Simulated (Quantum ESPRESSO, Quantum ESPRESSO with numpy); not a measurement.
# What limits the mobility in TlCl, part 2 of 2

Aim: how strongly do carriers in TlCl couple to the lattice, and what mobility can be expected? The cell was relaxed beforehand at this level; its volume lies 11.0 % under that of the starting entry.

Quantum ESPRESSO 7.5; DFT LDA, scalar-relativistic, plane waves, PseudoDojo norm-conserving pseudopotentials.

So far. Step 5 (Zone-centre phonons and dielectric response): The ε∞ is isotropic, 5.28. Mean Born charge (rows field, columns displacement), before the sum rule: Tl1 1.90, Cl2 -1.91 e. Step 6 (dynmat.x): The highest mode in this list at Γ, 90.1 cm⁻¹, is mostly motion of Cl (85 % of the kinetic energy). The strongest infrared line lies at 90 cm⁻¹ (T_1u G_15 G_4- I).

## Step 7: Zone-centre modes with the field of longitudinal waves

File dynmat.in:

```
 &input
    fildyn='g.dyn',
    asr='simple',
    fileig='dynmat.eig',
    q(1)=1.0,
    q(2)=0.0,
    q(3)=0.0,
 /
```

Run with:

```sh
$ dynmat.x -in dynmat.in > dynmat.out
```

The log of the run:

```text
[banner, memory and clock lines left out]
Program DYNMAT v.7.5

     Reading Dynamical Matrix from file g.dyn
     ...Force constants read
     ...epsilon and Z* read

     Polarizability (A^3 units)
     multiply by 0.411926 for Clausius-Mossotti correction
        20.245927   -0.000000   -0.000000
        -0.000000   20.245927   -0.000000
        -0.000000   -0.000000   20.245927

     IR activities are in (D/A)^2/amu units

# mode   [cm-1]    [THz]      IR
    1     -0.00   -0.0000    0.0000
    2     -0.00   -0.0000    0.0000
    3     -0.00   -0.0000    0.0000
    4     90.06    2.6999    2.7650
    5     90.06    2.6999    2.7650
    6    164.02    4.9172    2.7650
```

The job ended after 0.47 s (1 thread of Arm Neoverse V2, shared host; peak memory 0.24 GiB).

Numbers from this step:

| Item | Value |
| --- | --- |
| frequencies | 0, 0, 0, 90.06, 90.06, 164.0 cm⁻¹ |

## Step 8: Models fed with these numbers

The masses and dielectric data now enter closed formulas: Feynman's polaron for polar coupling, and, with the potentials and the stiffness, relaxation times for acoustic, polar and impurity scattering.

This step: DFT LDA, scalar-relativistic, plane waves, PseudoDojo norm-conserving pseudopotentials (Quantum ESPRESSO with numpy post-processing).

Numbers from this step:

| Property | Result |
| --- | --- |
| electron hydrogenic level | 12.8 meV, effective-mass donor or acceptor, conductivity mass and static constant |
| electron bohr radius | 32.1 Å |
| hole hydrogenic level | 15.3 meV, effective-mass donor or acceptor, conductivity mass and static constant |
| hole bohr radius | 26.9 Å |
| Fröhlich estimate of the gap shift | -78.7 meV, zero-point, weak-coupling estimate |
| Wannier exciton binding | 76.7, 6.97 meV, with eps_inf and with eps_static |

Parabolic valleys; elastic rates added, polar scattering with in-scattering (Rode's ladder). Electrons at 300 K, model:

| n = N_ionised (cm^-3) | mobility (cm²/Vs) | \|S\| (uV/K) | conductivity (S/cm) | power factor (uW/cm K²) |
| --- | --- | --- | --- | --- |
| 1.00e15 | 77 | 1055 | 0.0123 | 0.0137 |
| 1.00e16 | 76.8 | 857 | 0.123 | 0.0904 |
| 1.00e17 | 76 | 660 | 1.22 | 0.53 |
| 1.00e18 | 73.1 | 466 | 11.7 | 2.54 |
| 1.00e19 | 70.5 | 277 | 113 | 8.64 |
| 1.00e20 | 82.6 | 110 | 1320 | 16.1 |

Isotropic Froehlich model, one effective LO mode; binding, v, w, mass and radius near 0 K, while the mobility takes v and w at 300 K. Polarons, by row:

| carrier | Froehlich alpha | alpha hw (meV) | Feynman binding energy (meV) | v | w | model mass v²/w² (band masses) | radius (Å) | Hellwarth mobility at 300 K (cm²/Vs) |
| --- | --- | --- | --- | --- | --- | --- | --- | --- |
| electron | 1.85 | 37.7 | 38.8 | 3.18 | 2.69 | 1.39 | 46.3 | 54.2 |
| hole | 2.01 | 41 | 42.3 | 3.2 | 2.67 | 1.44 | 40.7 | 40.5 |

300 K, model. Table of mobility, electron, mobility by carriers:

| carriers (cm^-3) | mobility, electron, mobility (cm²/Vs) |
| --- | --- |
| 1.0e15 | 77 |
| 1.0e16 | 76.8 |
| 1.0e17 | 76 |
| 1.0e18 | 73.1 |
| 1.0e19 | 70.5 |
| 1.0e20 | 82.6 |

Models at n = N_ionised = 1e16 cm^-3; no intervalley or optical deformation scattering. Table of electron mobility by temperature; values in cm²/Vs:

| temperature (K) | Hellwarth polaron | acoustic | polar optical | impurity | total |
| --- | --- | --- | --- | --- | --- |
| 100 | 171 | 36200 | 497 | 33800 | 464 |
| 150 | 96.4 | 19700 | 191 | 54200 | 186 |
| 200 | 72.7 | 12800 | 120 | 76500 | 118 |
| 300 | 54.2 | 6970 | 78 | 1.3e5 | 76.8 |
| 400 | 45.9 | 4530 | 63.2 | 1.8e5 | 62 |
| 500 | 40.9 | 3240 | 55.2 | 2.4e5 | 54 |
| 700 | 34.8 | 1960 | 46.1 | 3.7e5 | 44.6 |

Models at n = N_ionised = 1e16 cm^-3; no intervalley or optical deformation scattering. The hole mobility, Hellwarth polaron by temperature:

| temperature (K) | hole mobility, Hellwarth polaron (cm²/Vs) |
| --- | --- |
| 100 | 126 |
| 150 | 71.4 |
| 200 | 54 |
| 300 | 40.5 |
| 400 | 34.4 |
| 500 | 30.7 |
| 700 | 26.2 |

Formulas: α = (e²/4πε₀ħ)(1/ε∞ − 1/ε₀)√(m/2ħω) with the density-of-states mass of one valley; Feynman's variational v and w at temperature (Ōsaka), with Hellwarth's mobility on the conductivity mass; acoustic rate ∝ D² kT g(E)/C; Brooks–Herring impurities; elastic rates added at each energy, and the polar term solved with its in-scattering on Rode's ladder of energies E ± ħω; hydrogenic level 13.6 eV · m/ε₀² on the conductivity mass. The relaxation-time rows were computed again from the same inputs, since a first pass had left out the in-scattering and read low.

The models took:

| Item | Value |
| --- | --- |
| masses from | DFT LDA, scalar-relativistic, plane waves, PseudoDojo norm-conserving pseudopotentials  |
| coupling from | DFT LDA, scalar-relativistic, plane waves, PseudoDojo norm-conserving pseudopotentials  |
| ε∞ | 5.283  |
| ε static | 17.52  |
| LO energy | 20.34 meV, effective (Hellwarth-Biaggio B) |
| longitudinal modulus | 46.7 GPa |
| potential reference | electrostatic potential at the nuclei  |
| electron DOS mass | 0.294 m_e, one valley and band |
| electron conductivity mass | 0.289 m_e |
| electron valleys or bands | 4  |
| electron deformation potential | 2.98 eV (0.5 at least) |
| hole DOS mass | 0.347 m_e, one valley and band |
| hole conductivity mass | 0.345 m_e |
| hole valleys or bands | 4  |

## Step 9: Results

```json
{"electron polaron": "α = 1.85, binding 38.8 meV, Hellwarth mobility (polar modes) 54.2 cm²/Vs at 300 K", "hole polaron": "α = 2.01, binding 42.3 meV, Hellwarth mobility (polar modes) 40.5 cm²/Vs at 300 K", "electron mobility, model, 300 K, 1e17 cm⁻³": "76 cm²/Vs", "electron hydrogenic level": "12.8 meV, effective-mass donor or acceptor, conductivity mass and static constant", "electron bohr radius": "32.1 Å", "hole hydrogenic level": "15.3 meV, effective-mass donor or acceptor, conductivity mass and static constant", "hole bohr radius": "26.9 Å", "Fröhlich estimate of the gap shift": "-78.7 meV, zero-point, weak-coupling estimate", "Wannier exciton binding": "76.7, 6.97 meV, with eps_inf and with eps_static"}
```

In words: The relaxation-time mobilities include in-scattering, computed again from the inputs after a first pass without it. Both carriers couple with intermediate strength, and form large polarons of raised mass. No relaxation-time mobility is given for the hole: the model takes no shear part into its acoustic potential for this edge. The continuum model cannot tell whether a carrier traps itself on a few atoms, as holes do in many halides and oxides. Two models stand side by side: the polaron model dresses the carrier and counts polar modes alone, while the relaxation-time model keeps the bare mass and adds acoustic and impurity scattering, so their mobilities need not agree. Hellwarth's formula also reads low where kT is well under the phonon energy, by about 3kT/2ħω. For electrons at 300 K and 1e16 cm⁻³ the polar optical scattering limits the model's mobility. These are closed-form models on parabolic, isotropic bands, good for trends. They leave out intervalley, optical deformation and piezoelectric scattering, so where polar coupling is weak the mobilities can be several times too high, for holes up to ten times. Semilocal functionals usually give gaps that are too small, and light masses that are too light along with them. Spin–orbit coupling is left out, which can shift and split bands of the heavier elements.

[Launcher and loader lines and one remark on files are left out of these logs.]

[Logs are printed without paths, hosts, clocks, repeated set-up lines and the standing remarks that a program may print on its own settings, such as how far it seeks lower states.]

[Hosts, paths, dates, database ids (printed as entryN), source tags and the programs' standing remarks are cut or masked in the printed files.]
